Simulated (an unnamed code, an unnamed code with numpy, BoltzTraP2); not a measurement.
# NaCuO2: deformation potentials from strained cells, part 2 of 2

Aim: how do the band edges of NaCuO2 move and split under small strains? The cell was relaxed beforehand at this level; its volume lies 0.9 % over that of the starting entry.

unnamed code; DFT PBEsol, scalar-relativistic, plane waves, PAW.

So far. Step 5 (Strained cell: uniform, -0.5 %): The pressure is 1.32 GPa.

### Step 8. Strained cell: along y, +0.5 %

A stretch along y gives the potentials and stresses for that axis.

input.yaml reads:

```yaml
crystal:
  lattice:
    - [3.24244391, -1.3749999889, -0.0630504979]
    - [3.24244391, 1.3749999889, -0.0630504979]
    - [-3.2899381134, 0.0, 5.272783134]
  atoms:
    - { symbol: Na, position: [0.5, 0.5, 0.5] }
    - { symbol: Cu, position: [0.0, 0.0, 0.0] }
    - { symbol: O, position: [0.6541671724, 0.6541671724, 0.2288273262] }
    - { symbol: O, position: [0.3458328276, 0.3458328276, 0.7711726738] }
kpoints:
  mp_grid: { grid: [12, 12, 6] }
hamiltonian:
  xc: pbesol
scf:
  occupations: { method: gaussian, width: 0.01 }
  n_extra_bands: 7
output:
  forces: true
  stress: true
  eigenvalues: true
  eigenstates:
    kpoints:
      - [-0.137834844, 0.137834844, 0.5]
      - [0.091989868, -0.188905793, -0.440722563]
      - [-0.188905793, 0.091989868, -0.440722563]
      - [-0.363303833, 0.363303833, 0.0]
      - [0.0, 0.0, 0.5]
  write_potential: true
  volumetric_format: npy
relax:
  adjacent_minimum: "off"
  f_tol: 0.002
  max_steps: 30
```

Started as:

```sh
$ dft run input.yaml --threads 2 --pin off --max-ram 5120MiB --backend cpu --events-out ev --progress --plain --runs-dir out
```

Numbers of over 12 decimals in the logs are rounded to 6 here.

Output:

```text
[...]
Crystal: 4 atoms, lattice volume = 46.445 Å³
Basis set: ecut = 420 eV, 907 PW (Γ), exchange–correlation on 48×48×90 points (8 copies of the dense FFT grid, shifted against one another)
Bands: 27, of which v1, the nominal top of the filled ones, is band 20 counted from 1 (19 counted from 0)
Symmetry: 4 space group operations
[...]
k-point 241: bands = [... 16 lower, 4.9323, 5.4319, 5.4524, 6.2218, 8.4508, 13.1177, 14.8067, 15.5363, ... 3 higher]
--- Relaxed structure (4 steps of the walk, 4 accepted, 0 SCFs on fresh bases) ---
  F+E_penalty+E_count = -9185.26881043 eV   max|allowed force component| = 5.654e-4 eV/Å
  atoms:
    - { symbol: Na, position: [0.5, 0.5, 0.5] }
    - { symbol: Cu, position: [0, 0, 0] }
    - { symbol: O, position: [0.653981, 0.653981, 0.228184] }
    - { symbol: O, position: [0.346019, 0.346019, 0.771816] }
[key lines of the parts left out:]
SCF converged after 4 iterations
Free energy (F): -9185.268810 eV
Fermi energy:    6.863876 eV
P = ⅓ Tr σ = -0.6273 GPa (-6.273 kbar)
```

It took 33 s on 2 threads of Intel Xeon Platinum 8259CL at 2.50GHz (Skylake/Cascade Lake), shared host; peak memory 0.56 GiB.

From the run's Fermi level; bands 1 to 20 are filled. Levels at the listed points:

| k1 | k2 | k3 | band 18 (eV) | band 19 (eV) | band 20 (eV) | band 21 (eV) | band 22 (eV) | band 23 (eV) |
| --- | --- | --- | --- | --- | --- | --- | --- | --- |
| -0.1378 | 0.1378 | 0.5 | -1.583 | -0.8034 | -0.7573 | 0.1944 | 6.438 | 7.55 |
| 0.092 | -0.1889 | -0.4407 | -1.601 | -0.8095 | -0.7678 | 0.2046 | 6.463 | 7.623 |
| -0.1889 | 0.092 | -0.4407 | -1.601 | -0.8095 | -0.7678 | 0.2046 | 6.463 | 7.623 |
| -0.3633 | 0.3633 | 0 | -1.661 | -1.458 | -0.9998 | 0.4394 | 6.608 | 9.274 |
| 0 | 0 | 0.5 | -1.903 | -1.877 | -0.2504 | 1.708 | 5.053 | 5.98 |

### Step 9. Strained cell: along y, -0.5 %

The opposite sign, so that central differences cancel the even orders.

input.yaml: that of step 8 with these lines changed.

```diff
@@ -2,4 +2,4 @@
   lattice:
-    - [3.24244391, -1.3749999889, -0.0630504979]
-    - [3.24244391, 1.3749999889, -0.0630504979]
+    - [3.24244391, -1.361318397, -0.0630504979]
+    - [3.24244391, 1.361318397, -0.0630504979]
     - [-3.2899381134, 0.0, 5.272783134]
```

Output:

```text
[...]
Crystal: 4 atoms, lattice volume = 45.983 Å³
Basis set: ecut = 420 eV, 899 PW (Γ), exchange–correlation on 48×48×90 points (8 copies of the dense FFT grid, shifted against one another)
Bands: 27, of which v1, the nominal top of the filled ones, is band 20 counted from 1 (19 counted from 0)
Symmetry: 4 space group operations
[...]
--- Relaxed structure (4 steps of the walk, 4 accepted, 0 SCFs on fresh bases) ---
  F+E_penalty+E_count = -9185.26876721 eV   max|allowed force component| = 6.130e-4 eV/Å
  atoms:
    - { symbol: Na, position: [0.5, 0.5, 0.500000] }
    - { symbol: Cu, position: [0, 0, 0] }
    - { symbol: O, position: [0.654340, 0.654340, 0.229482] }
    - { symbol: O, position: [0.345660, 0.345660, 0.770518] }
[key lines of the parts left out:]
SCF converged after 4 iterations
Free energy (F): -9185.268767 eV
Fermi energy:    6.999922 eV
P = ⅓ Tr σ = 0.6452 GPa (6.452 kbar)
```

Elapsed: 28 s, on 2 threads; peak memory 0.57 GiB.

From the run's Fermi level; bands 1 to 20 are filled. Levels at the listed points:

| k1 | k2 | k3 | band 18 (eV) | band 19 (eV) | band 20 (eV) | band 21 (eV) | band 22 (eV) | band 23 (eV) |
| --- | --- | --- | --- | --- | --- | --- | --- | --- |
| -0.1378 | 0.1378 | 0.5 | -1.57 | -0.8253 | -0.7733 | 0.2081 | 6.456 | 7.617 |
| 0.092 | -0.1889 | -0.4407 | -1.588 | -0.8281 | -0.787 | 0.2187 | 6.479 | 7.692 |
| -0.1889 | 0.092 | -0.4407 | -1.588 | -0.8281 | -0.787 | 0.2187 | 6.479 | 7.692 |
| -0.3633 | 0.3633 | 0 | -1.649 | -1.482 | -1.019 | 0.4481 | 6.576 | 9.334 |
| 0 | 0 | 0.5 | -1.924 | -1.85 | -0.2612 | 1.727 | 5.082 | 6.025 |

### Step 10. Strained cell: along z, +0.5 %

A stretch along z gives the potentials and stresses for that axis.

The cell differs from the one that the last finished run ended in (c 6.215 → 6.237 Å, γ 45.5 → 45.7°; other edges change by under 0.2 %).

input.yaml: that of step 9 with these lines changed.

```diff
@@ -2,5 +2,5 @@
   lattice:
-    - [3.24244391, -1.361318397, -0.0630504979]
-    - [3.24244391, 1.361318397, -0.0630504979]
-    - [-3.2899381134, 0.0, 5.272783134]
+    - [3.24244391, -1.3681591929, -0.0633657504]
+    - [3.24244391, 1.3681591929, -0.0633657504]
+    - [-3.2899381134, 0.0, 5.2991470497]
   atoms:
```

Output:

```text
[...]
Crystal: 4 atoms, lattice volume = 46.445 Å³
Basis set: ecut = 420 eV, 909 PW (Γ), exchange–correlation on 48×48×90 points (8 copies of the dense FFT grid, shifted against one another)
Bands: 27, of which v1, the nominal top of the filled ones, is band 20 counted from 1 (19 counted from 0)
Symmetry: 4 space group operations
[...]
--- Relaxed structure (5 steps of the walk, 5 accepted, 0 SCFs on fresh bases) ---
  F+E_penalty+E_count = -9185.26932462 eV   max|allowed force component| = 1.492e-3 eV/Å
  atoms:
    - { symbol: Na, position: [0.5, 0.5, 0.500000] }
    - { symbol: Cu, position: [0, 0, 0] }
    - { symbol: O, position: [0.653407, 0.653407, 0.228061] }
    - { symbol: O, position: [0.346593, 0.346593, 0.771939] }
[key lines of the parts left out:]
SCF converged after 5 iterations
Free energy (F): -9185.269325 eV
Fermi energy:    6.876207 eV
P = ⅓ Tr σ = -0.3937 GPa (-3.937 kbar)
```

Elapsed: 49 s, on 2 threads; peak memory 0.57 GiB.

From the run's Fermi level; bands 1 to 20 are filled. Levels at the listed points:

| k1 | k2 | k3 | band 18 (eV) | band 19 (eV) | band 20 (eV) | band 21 (eV) | band 22 (eV) | band 23 (eV) |
| --- | --- | --- | --- | --- | --- | --- | --- | --- |
| -0.1378 | 0.1378 | 0.5 | -1.576 | -0.8063 | -0.7611 | 0.1984 | 6.443 | 7.542 |
| 0.092 | -0.1889 | -0.4407 | -1.593 | -0.8125 | -0.7716 | 0.2091 | 6.467 | 7.615 |
| -0.1889 | 0.092 | -0.4407 | -1.593 | -0.8125 | -0.7716 | 0.2091 | 6.467 | 7.615 |
| -0.3633 | 0.3633 | 0 | -1.652 | -1.465 | -1.009 | 0.4422 | 6.595 | 9.255 |
| 0 | 0 | 0.5 | -1.902 | -1.861 | -0.2523 | 1.713 | 5.053 | 5.961 |

### Step 11. Strained cell: along z, -0.5 %

The same strain reversed: the difference of the two runs gives the linear term.

The cell differs from the one that the last finished run ended in (c 6.237 → 6.193 Å, α 120.1 → 120.3°, β 120.1 → 120.3°).

input.yaml: that of step 10 with these lines changed.

```diff
@@ -2,5 +2,5 @@
   lattice:
-    - [3.24244391, -1.3681591929, -0.0633657504]
-    - [3.24244391, 1.3681591929, -0.0633657504]
-    - [-3.2899381134, 0.0, 5.2991470497]
+    - [3.24244391, -1.3681591929, -0.0627352454]
+    - [3.24244391, 1.3681591929, -0.0627352454]
+    - [-3.2899381134, 0.0, 5.2464192184]
   atoms:
```

Output:

```text
[...]
Crystal: 4 atoms, lattice volume = 45.983 Å³
Basis set: ecut = 420 eV, 891 PW (Γ), exchange–correlation on 48×48×90 points (8 copies of the dense FFT grid, shifted against one another)
Bands: 27, of which v1, the nominal top of the filled ones, is band 20 counted from 1 (19 counted from 0)
Symmetry: 4 space group operations
[...]
--- Relaxed structure (5 steps of the walk, 5 accepted, 0 SCFs on fresh bases) ---
  F+E_penalty+E_count = -9185.26931430 eV   max|allowed force component| = 1.485e-3 eV/Å
  atoms:
    - { symbol: Na, position: [0.500000, 0.500000, 0.500000] }
    - { symbol: Cu, position: [0, 0, 0] }
    - { symbol: O, position: [0.654925, 0.654925, 0.229592] }
    - { symbol: O, position: [0.345075, 0.345075, 0.770408] }
[key lines of the parts left out:]
SCF converged after 6 iterations
Free energy (F): -9185.269314 eV
Fermi energy:    6.987967 eV
P = ⅓ Tr σ = 0.4087 GPa (4.087 kbar)
```

Wall time 44 s (2 threads); peak memory 0.56 GiB.

From the run's Fermi level; bands 1 to 20 are filled. Levels at the listed points:

| k1 | k2 | k3 | band 18 (eV) | band 19 (eV) | band 20 (eV) | band 21 (eV) | band 22 (eV) | band 23 (eV) |
| --- | --- | --- | --- | --- | --- | --- | --- | --- |
| -0.1378 | 0.1378 | 0.5 | -1.578 | -0.8226 | -0.7697 | 0.204 | 6.452 | 7.623 |
| 0.092 | -0.1889 | -0.4407 | -1.595 | -0.8253 | -0.7833 | 0.2142 | 6.475 | 7.697 |
| -0.1889 | 0.092 | -0.4407 | -1.595 | -0.8253 | -0.7833 | 0.2142 | 6.475 | 7.697 |
| -0.3633 | 0.3633 | 0 | -1.659 | -1.476 | -1.01 | 0.4453 | 6.59 | 9.351 |
| 0 | 0 | 0.5 | -1.899 | -1.893 | -0.2593 | 1.721 | 5.082 | 6.043 |

### Step 12. Deformation potentials

Levels of different cells share no zero. Differences between bands need none; single edges are taken against the potential at the nuclei and a deep semicore band.

This step: DFT PBEsol, scalar-relativistic, plane waves, PAW (unnamed code with numpy post-processing).

Numbers from this step:

```
modulus for uniform scaling (Voigt)     : 84.7 GPa
conduction volume potential             : -2.475 eV, from the deepest semicore band
valence volume potential                : -1.659 eV, from the deepest semicore band
longitudinal constants                  : 70.2, 298.7, 142.2 GPa, along x, y and z of the run's Cartesian frame, ions relaxed
effective acoustic potentials           : 3.35, 1.95 eV, electrons and holes, as the scattering model takes them: the volume part, with a shear part where a uniaxial potential or b and d were obtained; below cubic symmetry the r.m.s. over the strain directions that were run, each counted once
volume deformation potential of the gap : -0.816 eV, dE_gap/dlnV
```

Central differences at +-0.005; hydro per unit volume strain; mean over a degenerate set; potential at the nuclei: smooth potential under a Gaussian of 0.2 Å, mean over atoms; neither reference gives absolute potentials. Deformation, by row:

| strain | band | point | kx (Å⁻¹) | ky (Å⁻¹) | kz (Å⁻¹) | dE/d(strain), from the electrostatic potential at the nuclei (eV) | the same from the deepest semicore band (eV) | lowest branch less the mean (eV) | highest branch less the mean (eV) |
| --- | --- | --- | --- | --- | --- | --- | --- | --- | --- |
| hydro | conduction | (0.14,-0.14,-0.5) | 0.012 | 0.633 | 0.603 | -0.735 | -2.475 | - | - |
| hydro | conduction | (-0.09,0.19,0.44) | -0.105 | -0.645 | -0.591 | -0.739 | -2.478 | - | - |
| hydro | conduction | (-0.64,-0.36,1) | 0.957 | -0.628 | -0.594 | -0.67 | -2.41 | - | - |
| hydro | valence | A | -0.012 | 0 | -0.603 | 0.081 | -1.659 | - | - |
| xx | conduction | (0.14,-0.14,-0.5) | 0.012 | 0.633 | 0.603 | 1.075 | -0.033 | - | - |
| xx | conduction | (-0.09,0.19,0.44) | -0.105 | -0.645 | -0.591 | 1.061 | -0.047 | - | - |
| xx | conduction | (-0.64,-0.36,1) | 0.957 | -0.628 | -0.594 | 0.556 | -0.553 | - | - |
| xx | valence | A | -0.012 | 0 | -0.603 | -0.192 | -1.3 | - | - |
| yy | conduction | (0.14,-0.14,-0.5) | 0.012 | 0.633 | 0.603 | -3.624 | -5.513 | - | - |
| yy | conduction | (-0.09,0.19,0.44) | -0.105 | -0.645 | -0.591 | -3.661 | -5.55 | - | - |
| yy | conduction | (-0.64,-0.36,1) | 0.957 | -0.628 | -0.594 | -3.119 | -5.009 | - | - |
| yy | valence | A | -0.012 | 0 | -0.603 | -1.17 | -3.06 | - | - |
| zz | conduction | (0.14,-0.14,-0.5) | 0.012 | 0.633 | 0.603 | 0.414 | -1.827 | - | - |
| zz | conduction | (-0.09,0.19,0.44) | -0.105 | -0.645 | -0.591 | 0.461 | -1.78 | - | - |
| zz | conduction | (-0.64,-0.36,1) | 0.957 | -0.628 | -0.594 | 0.659 | -1.583 | - | - |
| zz | valence | A | -0.012 | 0 | -0.603 | 1.683 | -0.558 | - | - |

One per cent more volume, by uniform scaling, moves the gap of 0.46 eV by -8 meV.

### Step 13. Outcome

```yaml
modulus_for_uniform_scaling_voigt: 84.7 GPa
conduction_volume_potential: -2.475 eV, from the deepest semicore band
valence_volume_potential: -1.659 eV, from the deepest semicore band
longitudinal_constants: 70.2, 298.7, 142.2 GPa, along x, y and z of the run's Cartesian frame, ions relaxed
effective_acoustic_potentials: 3.35, 1.95 eV, electrons and holes, as the scattering model takes them: the volume part, with a shear part where a uniaxial potential or b and d were obtained; below cubic symmetry the r.m.s. over the strain directions that were run, each counted once
volume_deformation_potential_of_the_gap: -0.816 eV, dE_gap/dlnV
```

What this shows: The gap changes by -0.82 eV per unit of uniform volume strain; no pressure coefficient is given, since the simple scheme used here fails for monoclinic and triclinic cells, for very soft cells and where levels near the edge can cross. Uniform shrinking of the cell opens the gap. Differences between bands need no reference. Shifts of a single edge depend on the reference, and neither one used here is absolute. Heavy hole masses rest on level differences of a few meV, which the changing plane-wave count disturbs at this cutoff; they can be off by a quarter.

[Launcher and loader lines and one remark on files are left out of these logs.]

[Logs are printed without paths, hosts, clocks, repeated set-up lines and the standing remarks that a program may print on its own settings, such as how far it seeks lower states.]

[Hosts, paths, dates, database ids (printed as entryN), source tags and the programs' standing remarks are cut or masked in the printed files.]
